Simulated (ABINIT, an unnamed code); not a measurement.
## GeAs (P-1): G0W0 on several meshes in ABINIT

Wanted: mesh dependence and cost of G0W0 for GeAs (P-1).

Main program and level: ABINIT 10.8.3; LDA and many-body steps on it, plane waves.

### 1. The starting structure

The cell holds 12 atoms: 6 Ge and 6 As. Cell: a = 3.788 Å, b = 8.468 Å, c = 9.823 Å, α = 75.1°, β = 90.0°, γ = 77.1°.

As a file:

```cif
data_structure
_symmetry_space_group_name_H-M 'P-1'
_symmetry_Int_Tables_number 2
_cell_length_a 3.7876
_cell_length_b 8.4685
_cell_length_c 9.8231
_cell_angle_alpha 75.128
_cell_angle_beta 89.974
_cell_angle_gamma 77.118
_cell_volume 296.32
loop_
_atom_site_label
_atom_site_type_symbol
_atom_site_symmetry_multiplicity
_atom_site_Wyckoff_symbol
_atom_site_fract_x
_atom_site_fract_y
_atom_site_fract_z
_atom_site_occupancy
Ge1 Ge 2 i 0.26012 0.47968 0.20910 1
Ge2 Ge 2 i 0.36822 0.26157 0.08083 1
Ge3 Ge 2 i 0.93181 0.13502 0.40941 1
As1 As 2 i 0.66232 0.67574 0.17752 1
As2 As 2 i 0.96077 0.07493 0.17438 1
As3 As 2 i 0.34634 0.30657 0.45300 1
```

The cell and positions are those that the Materials Project relaxed with its own functionals (PBE, PBE+U or r2SCAN), kept fixed.

### 2. Empty states on the mesh, 4×1×1 mesh, 327 bands

This step: ABINIT 10.8.3; DFT, LDA, plane waves, norm-conserving pseudopotentials.

The sums over transitions need many empty states on a uniform mesh; this step solves for them.

Contents of run.abi:

```
acell 3*1.0 Angstrom
rprim 
  3.787645495100 0.000000000000 -0.000000000000
  1.887995809900 8.255330225300 -0.000000000000
  0.004395107100 2.585359064700 9.476720367000
ntypat 2
znucl 32 33
natom 12
typat 1 1 1 1 1 1 2 2 2 2 2 2
xred 
  0.260120580000 0.479682530000 0.209101050000
  0.739879420000 0.520317470000 0.790898950000
  0.368224670000 0.261565110000 0.080830180000
  0.631775330000 0.738434890000 0.919169820000
  0.931813580000 0.135015620000 0.409409910000
  0.068186420000 0.864984380000 0.590590090000
  0.662321930000 0.675741020000 0.177518430000
  0.337678070000 0.324258980000 0.822481570000
  0.960767890000 0.074929880000 0.174375210000
  0.039232110000 0.925070120000 0.825624790000
  0.346341840000 0.306570800000 0.453004340000
  0.653658160000 0.693429200000 0.546995660000
pp_dirpath "pseudos"
pseudos "Ge.upf, As.upf"
ecut 56
ngkpt 4 1 1
nshiftk 1
shiftk 0 0 0
kptopt 1
chksymbreak 0
iscf -2
irdden 1
istwfk *1
nband 327
nbdbuf 28
tolwfr 1e-09
nstep 60
prtvol 0
indata_prefix "in"
outdata_prefix "out"
tmpdata_prefix "tmp"
```

Started as:

```bash
> OMP_NUM_THREADS=1 mpirun -n 3 abinit run.abi > log
```

Numbers of over 12 decimals in the logs are rounded to 6 here.

The program printed:

```text
.Version 10.8.3 of ABINIT. v10.8.2 released Aug 2026.

 Symmetries : space group P-1 (#  2); Bravais aP (primitive triclinic)
[... echo of the input left out ...]
== DATASET  1 ==================================================================
-   mpi_nproc: 3, omp_nthreads: 1 (-1 if OMP is not activated)

--- !DatasetInfo
iteration_state: {dtset: 1, }
dimensions: {natom: 12, nkpt: 3, mband: 327, nsppol: 1, nspinor: 1, nspden: 1, mpw: 40054, }
cutoff_energies: {ecut:  56.0, pawecutdg:  -1.0, }
[...]
1.46195    1.46383    1.46515    1.47317    1.48429    1.49840    1.50172    1.50497
   1.50648    1.51129    1.51776    1.52067    1.52082    1.53317    1.53766    1.54197
   1.54557    1.54727    1.56166    1.56368    1.56551    1.56686    1.57494
 prteigrs : prtvol=0 or 1, do not print more k-points.

== END DATASET(S) ==============================================================
================================================================================

 -outvars: echo values of variables after computation  --------
            nband         327
             nkpt           3
          spgroup           2
 [... the other variables as echoed above ...]

 Calculation completed.
```

The job ended after 11 min (3 MPI ranks of Arm Neoverse V2, shared host; peak memory 1.2 GiB).

Numbers from this step:

- gap: 1.795 eV
- k of the valence top: 0.25, 0, 0
- k of the conduction bottom: 0, 0, 0
- least direct gap: 1.814 eV
- k points computed: 3
- lowest point of the top converged band, above the valence top: 33.61 eV

On this mesh the gap is 1.795 eV.

The density comes from a self-consistent run that is not shown.

### 3. Screening, 4×1×1 mesh, 201 bands, screening to 98 eV

The RPA dielectric matrix is built and inverted for each q.

This step: RPA screening on LDA, plane waves, norm-conserving pseudopotentials.

Changes to run.abi since step 2:

```diff
@@ -30,10 +30,11 @@
 chksymbreak 0
-iscf -2
-irdden 1
 istwfk *1
-nband 327
-nbdbuf 28
-tolwfr 1e-09
-nstep 60
-prtvol 0
+occopt 1
+irdwfk 1
+optdriver 3
+nband 201
+ecuteps 3.6
+inclvkb 2
+awtr 1
+symchi 1
 indata_prefix "in"
```

Started as:

```bash
> OMP_NUM_THREADS=1 mpirun -n 4 abinit run.abi > log
```

The program printed:

```text
.Version 10.8.3 of ABINIT. v10.8.2 released Aug 2026.

 Symmetries : space group P-1 (#  2); Bravais aP (primitive triclinic)
[... echo of the input left out ...]
== DATASET  1 ==================================================================
-   mpi_nproc: 4, omp_nthreads: 1 (-1 if OMP is not activated)

--- !DatasetInfo
iteration_state: {dtset: 1, }
dimensions: {natom: 12, nkpt: 3, mband: 201, nsppol: 1, nspinor: 1, nspden: 1, mpw: 40054, }
cutoff_energies: {ecut:  56.0, pawecutdg:  -1.0, }
electrons: {nelect:   2.70000000E+02, charge:   0.00000000E+00, occopt:   1.00000000E+00, tsmear:   1.00000000E-02, }

 SCREENING: Calculation of the susceptibility and dielectric matrices

 Based on a program developped by R.W. Godby, V. Olevano, G. Onida, and L. Reining.
 Incorporated in ABINIT by V. Olevano, G.-M. Rignanese, and M. Torrent.
.Using double precision arithmetic ; gwpc =  8

[... cell and pseudopotentials left out ...]
--------------------------------------------------------------------------------

 ==== K-mesh for the wavefunctions ====
 Number of points in the irreducible wedge :     3
[... list of points left out ...]
 Together with  2 symmetry operations and time-reversal symmetry
 yields     4 points in the full Brillouin Zone.

 ==== Q-mesh for the screening function ====
 Number of points in the irreducible wedge :     3
[... list of points left out ...]
 Together with  2 symmetry operations and time-reversal symmetry
 yields     4 points in the full Brillouin Zone.

 setmesh: FFT mesh size selected  =    32x   72x   80
          total number of points  =       184320

 vcoul_init : cutoff-mode = AUXILIARY_FUNCTION
 q-points for optical limit:   1
     1)      0.000010    0.000020    0.000030

- screening: taking advantage of time-reversal symmetry
- Maximum band index for partially occupied states nbvw = 135
- Remaining bands to be divided among processors   nbcw = 66
- Number of bands treated by each node ~16

 Number of electrons calculated from density =  270.0000; Expected =  270.0000
 average of density, n =  0.135022
 r_s =    1.2092
 omega_plasma =   35.4453 [eV]

 calculating chi0 at frequencies [eV] :
  1    0.000000E+00    0.000000E+00
  2    0.000000E+00    3.544527E+01

--------------------------------------------------------------------------------
  q-point number  1        q = ( 0.000000, 0.000000, 0.000000) [r.l.u.]
--------------------------------------------------------------------------------
[... chi0 elements left out ...]
 For q-point:  0.000010 0.000020 0.000030
  dielectric constant =  10.3846
  dielectric constant without local fields =  12.9211

  Average fulfillment of the sum rule on Im[epsilon] for q-point    1 :     15.18  [%]
[... wings left out ...]
  q-point number  2        q = ( 0.250000, 0.000000, 0.000000) [r.l.u.]
--------------------------------------------------------------------------------
[... chi0 elements left out ...]
  Average fulfillment of the sum rule on Im[epsilon] for q-point    2 :     16.11  [%]

 [... 1 further q-points ...]
```

Elapsed: 7.5 min, on 4 MPI ranks; peak memory 8.6 GiB.

This step gave:

- ε∞ with local fields, on this mesh, along the program's q direction: 10.38
- the same without local fields: 12.92
- plasma frequency: 35.45 eV
- plane waves in the screening matrix: 631

Local fields lower ε∞ by 20 %. On a Γ-centred mesh this coarse the value itself is usually too large, while a short band sum pulls it down.

### 4. 4×1×1

The self-energy is evaluated for the states that the input lists, and the levels follow from it, in one-shot runs by the linearised quasiparticle equation.

This step: G0W0 on LDA, plane waves, norm-conserving pseudopotentials.

Changes to run.abi since step 3:

```diff
@@ -33,8 +33,17 @@
 irdwfk 1
-optdriver 3
+optdriver 4
 nband 201
+gwcalctyp 0
+ecutsigx 56
+symsigma 1
+nkptgw 2
+kptgw 
+  0.2500000000 0.0000000000 0.0000000000
+  0.0000000000 0.0000000000 0.0000000000
+bdgw 
+  134 137
+  134 137
 ecuteps 3.6
-inclvkb 2
-awtr 1
-symchi 1
+irdscr 1
+ppmodel 1
 indata_prefix "in"
```

The program printed:

```text
.Version 10.8.3 of ABINIT. v10.8.2 released Aug 2026.

 Symmetries : space group P-1 (#  2); Bravais aP (primitive triclinic)
[... echo of the input left out ...]
== DATASET  1 ==================================================================
-   mpi_nproc: 4, omp_nthreads: 1 (-1 if OMP is not activated)

--- !DatasetInfo
iteration_state: {dtset: 1, }
dimensions: {natom: 12, nkpt: 3, mband: 201, nsppol: 1, nspinor: 1, nspden: 1, mpw: 40054, }
cutoff_energies: {ecut:  56.0, pawecutdg:  -1.0, }
electrons: {nelect:   2.70000000E+02, charge:   0.00000000E+00, occopt:   1.00000000E+00, tsmear:   1.00000000E-02, }

 SIGMA: Calculation of the GW corrections

 Based on a program developped by R.W. Godby, V. Olevano, G. Onida, and L. Reining.
 Incorporated in ABINIT by V. Olevano, G.-M. Rignanese, and M. Torrent.
.Using double precision arithmetic ; gwpc =  8

[... cell and pseudopotentials left out ...]
--------------------------------------------------------------------------------

 ==== K-mesh for the wavefunctions ====
 Number of points in the irreducible wedge :     3
[... list of points left out ...]
 Together with  2 symmetry operations and time-reversal symmetry
 yields     4 points in the full Brillouin Zone.

 ==== Q-mesh for screening function ====
 Number of points in the irreducible wedge :     3
[... list of points left out ...]
 Together with  2 symmetry operations and time-reversal symmetry
 yields     4 points in the full Brillouin Zone.

 vcoul_init : cutoff-mode = AUXILIARY_FUNCTION
 q-points for optical limit:   1
     1)      0.000010    0.000020    0.000030
 setmesh: FFT mesh size selected  =    50x  108x  125
          total number of points  =       675000

 Number of electrons calculated from density =  270.0000; Expected =  270.0000
 average of density, n =  0.135022
 r_s =    1.2092
 omega_plasma =   35.4453 [eV]

 === KS Band Gaps ===
  >>>> For spin  1
   Minimum direct gap =   1.8136 [eV], located at k-point      :   0.0000  0.0000  0.0000
   Fundamental gap    =   1.7954 [eV], Top of valence bands at :   0.2500  0.0000  0.0000
                                       Bottom of conduction at :   0.0000  0.0000  0.0000
 SIGMA fundamental parameters:
 PLASMON POLE MODEL  1
 number of plane-waves for SigmaX                39945
 number of plane-waves for SigmaC and W            631
 number of plane-waves for wavefunctions         39945
 number of bands                                   201
 number of independent spin polarizations            1
 number of spinorial components                      1
 number of k-points in IBZ                           3
 number of q-points in IBZ                           3
 number of symmetry operations                       2
 number of k-points in BZ                            4
 number of q-points in BZ                            4
 number of frequencies for dSigma/dE                 9
 frequency step for dSigma/dE [eV]                0.25
 number of omega for Sigma on real axis              0
 max omega for Sigma on real axis  [eV]           0.00
 zcut for avoiding poles [eV]                     0.10

 EPSILON^-1 parameters (SCR file):
 dimension of the eps^-1 matrix on file            631
 dimension of the eps^-1 matrix used               631
 number of plane-waves for wavefunctions         39945
 number of bands                                   201
 number of q-points in IBZ                           3
 number of frequencies                               2
 number of real frequencies                          1
 number of imag frequencies                          1

 matrix elements of self-energy operator (all in [eV])

 Perturbative Calculation

--- !SelfEnergy_ee
iteration_state: {dtset: 1, }
kpoint     : [   0.250,    0.000,    0.000, ]
spin       : 1
KS_gap     :    2.409
QP_gap     :    3.155
Delta_QP_KS:    0.746
data: !SigmaeeData |
     Band     E0 <VxcDFT>   SigX SigC(E0)      Z dSigC/dE  Sig(E)    E-E0       E
      134   3.596 -13.207 -14.821   2.414   0.782  -0.279 -12.582   0.625   4.221
      135   4.057 -13.389 -14.746   2.226   0.786  -0.272 -12.706   0.683   4.740
      136   6.466 -12.776  -8.343  -2.639   0.796  -0.256 -11.347   1.429   7.895
      137   6.690 -12.425  -8.109  -2.609   0.796  -0.256 -11.066   1.360   8.049

--- !SelfEnergy_ee
iteration_state: {dtset: 1, }
kpoint     : [   0.000,    0.000,    0.000, ]
spin       : 1
KS_gap     :    1.814
QP_gap     :    2.336
Delta_QP_KS:    0.522
data: !SigmaeeData |
     Band     E0 <VxcDFT>   SigX SigC(E0)      Z dSigC/dE  Sig(E)    E-E0       E
      134   3.892 -13.971 -15.315   2.284   0.790  -0.267 -13.228   0.743   4.635
      135   4.039 -13.995 -15.312   2.275   0.791  -0.264 -13.237   0.757   4.796
      136   5.852 -12.120  -7.993  -2.527   0.800  -0.251 -10.841   1.280   7.132
      137   6.260 -12.373  -8.008  -2.683   0.800  -0.250 -11.027   1.346   7.606

== END DATASET(S) ==============================================================
================================================================================

 -outvars: echo values of variables after computation  --------
           etotal      0.0000000000E+00
            nband         201
             nkpt           3
          spgroup           2
 [... the other variables as echoed above ...]

 Calculation completed.
```

The job ended after 39 s (4 MPI ranks; peak memory 6 GiB; 2.6 min of CPU time).

Numbers from this step:

| Quantity | Value |
| --- | --- |
| G0W0 gap on the points computed | 2.336 eV |
| starting gap on the mesh | 1.795 eV |
| k of the valence top | 0, 0, 0 |
| k of the conduction bottom | 0, 0, 0 |
| Z at the valence top | 0.791 |
| Z at the conduction bottom | 0.8 |
| least direct G0W0 gap on the computed points | 2.336 eV |

The gap on the mesh goes from 1.80 eV to 2.34 eV, a correction of +0.54 eV.

### 5. Empty states on the mesh, 2×1×1 mesh, 221 bands

This step: DFT, LDA, plane waves, norm-conserving pseudopotentials.

Changes to run.abi since step 4:

```diff
@@ -25,3 +25,3 @@
 ecut 56
-ngkpt 4 1 1
+ngkpt 2 1 1
 nshiftk 1
@@ -30,20 +30,10 @@
 chksymbreak 0
+iscf -2
+irdden 1
 istwfk *1
-occopt 1
-irdwfk 1
-optdriver 4
-nband 201
-gwcalctyp 0
-ecutsigx 56
-symsigma 1
-nkptgw 2
-kptgw 
-  0.2500000000 0.0000000000 0.0000000000
-  0.0000000000 0.0000000000 0.0000000000
-bdgw 
-  134 137
-  134 137
-ecuteps 3.6
-irdscr 1
-ppmodel 1
+nband 221
+nbdbuf 20
+tolwfr 1e-09
+nstep 60
+prtvol 0
 indata_prefix "in"
```

Started as:

```bash
> OMP_NUM_THREADS=2 mpirun -n 2 abinit run.abi > log
```

The program printed:

```text
.Version 10.8.3 of ABINIT. v10.8.2 released Aug 2026.

 Symmetries : space group P-1 (#  2); Bravais aP (primitive triclinic)
[... echo of the input left out ...]
== DATASET  1 ==================================================================
-   mpi_nproc: 2, omp_nthreads: 2 (-1 if OMP is not activated)

--- !DatasetInfo
iteration_state: {dtset: 1, }
dimensions: {natom: 12, nkpt: 2, mband: 221, nsppol: 1, nspinor: 1, nspden: 1, mpw: 40054, }
cutoff_energies: {ecut:  56.0, pawecutdg:  -1.0, }
[...]
0.77561    0.78475    0.78612    0.79602    0.79736    0.80003    0.81331    0.81497
   0.82538    0.82625    0.82719    0.84682    0.85509    0.85591    0.86440    0.87103
   0.88029    0.88977    0.89931    0.90534    0.93019
 prteigrs : prtvol=0 or 1, do not print more k-points.

== END DATASET(S) ==============================================================
================================================================================

 -outvars: echo values of variables after computation  --------
            nband         221
             nkpt           2
          spgroup           2
 [... the other variables as echoed above ...]

 Calculation completed.
```

The job ended after 4 min (2 MPI ranks; peak memory 0.69 GiB).

Numbers from this step:

```yaml
gap: 1.814 eV
k_of_the_valence_top: 0, 0, 0
k_of_the_conduction_bottom: 0, 0, 0
least_direct_gap: 1.814 eV
k_points_computed: 2
lowest_point_of_the_top_converged_band_above_the_valence_top: 17.07 eV
```

On this mesh the gap is 1.814 eV.

### 6. Screening, 2×1×1 mesh, 201 bands, screening to 98 eV

This step: RPA screening on LDA, plane waves, norm-conserving pseudopotentials.

Changes to run.abi since step 5:

```diff
@@ -30,10 +30,11 @@
 chksymbreak 0
-iscf -2
-irdden 1
 istwfk *1
-nband 221
-nbdbuf 20
-tolwfr 1e-09
-nstep 60
-prtvol 0
+occopt 1
+irdwfk 1
+optdriver 3
+nband 201
+ecuteps 3.6
+inclvkb 2
+awtr 1
+symchi 1
 indata_prefix "in"
```

Started as:

```bash
> OMP_NUM_THREADS=1 mpirun -n 4 abinit run.abi > log
```

The program printed:

```text
.Version 10.8.3 of ABINIT. v10.8.2 released Aug 2026.

 Symmetries : space group P-1 (#  2); Bravais aP (primitive triclinic)
[... echo of the input left out ...]
== DATASET  1 ==================================================================
-   mpi_nproc: 4, omp_nthreads: 1 (-1 if OMP is not activated)

--- !DatasetInfo
iteration_state: {dtset: 1, }
dimensions: {natom: 12, nkpt: 2, mband: 201, nsppol: 1, nspinor: 1, nspden: 1, mpw: 40054, }
cutoff_energies: {ecut:  56.0, pawecutdg:  -1.0, }
electrons: {nelect:   2.70000000E+02, charge:   0.00000000E+00, occopt:   1.00000000E+00, tsmear:   1.00000000E-02, }

 SCREENING: Calculation of the susceptibility and dielectric matrices

 Based on a program developped by R.W. Godby, V. Olevano, G. Onida, and L. Reining.
 Incorporated in ABINIT by V. Olevano, G.-M. Rignanese, and M. Torrent.
.Using double precision arithmetic ; gwpc =  8

[... cell and pseudopotentials left out ...]
--------------------------------------------------------------------------------

 ==== K-mesh for the wavefunctions ====
 Number of points in the irreducible wedge :     2
[... list of points left out ...]
 Together with  2 symmetry operations and time-reversal symmetry
 yields     2 points in the full Brillouin Zone.

 ==== Q-mesh for the screening function ====
 Number of points in the irreducible wedge :     2
[... list of points left out ...]
 Together with  2 symmetry operations and time-reversal symmetry
 yields     2 points in the full Brillouin Zone.

 setmesh: FFT mesh size selected  =    32x   72x   80
          total number of points  =       184320

 vcoul_init : cutoff-mode = AUXILIARY_FUNCTION
 q-points for optical limit:   1
     1)      0.000010    0.000020    0.000030

- screening: taking advantage of time-reversal symmetry
- Maximum band index for partially occupied states nbvw = 135
- Remaining bands to be divided among processors   nbcw = 66
- Number of bands treated by each node ~16

 Number of electrons calculated from density =  270.0000; Expected =  270.0000
 average of density, n =  0.135022
 r_s =    1.2092
 omega_plasma =   35.4453 [eV]

 calculating chi0 at frequencies [eV] :
  1    0.000000E+00    0.000000E+00
  2    0.000000E+00    3.544527E+01

--------------------------------------------------------------------------------
  q-point number  1        q = ( 0.000000, 0.000000, 0.000000) [r.l.u.]
--------------------------------------------------------------------------------
[... chi0 elements left out ...]
 For q-point:  0.000010 0.000020 0.000030
  dielectric constant =  13.5533
  dielectric constant without local fields =  16.7883

  Average fulfillment of the sum rule on Im[epsilon] for q-point    1 :     15.27  [%]
[... wings left out ...]
  q-point number  2        q = ( 0.500000, 0.000000, 0.000000) [r.l.u.]
--------------------------------------------------------------------------------
[... chi0 elements left out ...]
  Average fulfillment of the sum rule on Im[epsilon] for q-point    2 :     14.16  [%]

== END DATASET(S) ==============================================================
================================================================================

 -outvars: echo values of variables after computation  --------
           etotal      0.0000000000E+00
            nband         201
             nkpt           2
          spgroup           2
 [... the other variables as echoed above ...]

 Calculation completed.
```

It took 4.8 min on 4 MPI ranks; peak memory 6.6 GiB; 19 min of CPU time.

Numbers from this step:

* ε∞ with local fields, on this mesh, along the program's q direction: 13.55
* the same without local fields: 16.79
* plasma frequency: 35.45 eV
* plane waves in the screening matrix: 631

(Part 1 of 2 ends here.)

[Paths, hosts, dates, memory and timing lines, banners, echoed tables and standing remarks are left out of the program output.]

[Logs are printed without paths, hosts, clocks, repeated set-up lines and the standing remarks that a program may print on its own settings, such as how far it seeks lower states.]

[Runs of the session that timed out or met a known fault of the program may be left out.]

[Hosts, paths, dates, database ids (printed as entryN), source tags and the programs' standing remarks are cut or masked in the printed files.]

[G0W0 gaps are taken among the corrected bands and points alone; a level outside them can change the order at an edge.]

[Where the unnamed code stands beside ABINIT at settings called matched, ABINIT's density can come from a denser mesh and the files from another edition; pairs whose starting gaps differed by over 0.03 eV were left out, so agreement reads better than it is.]
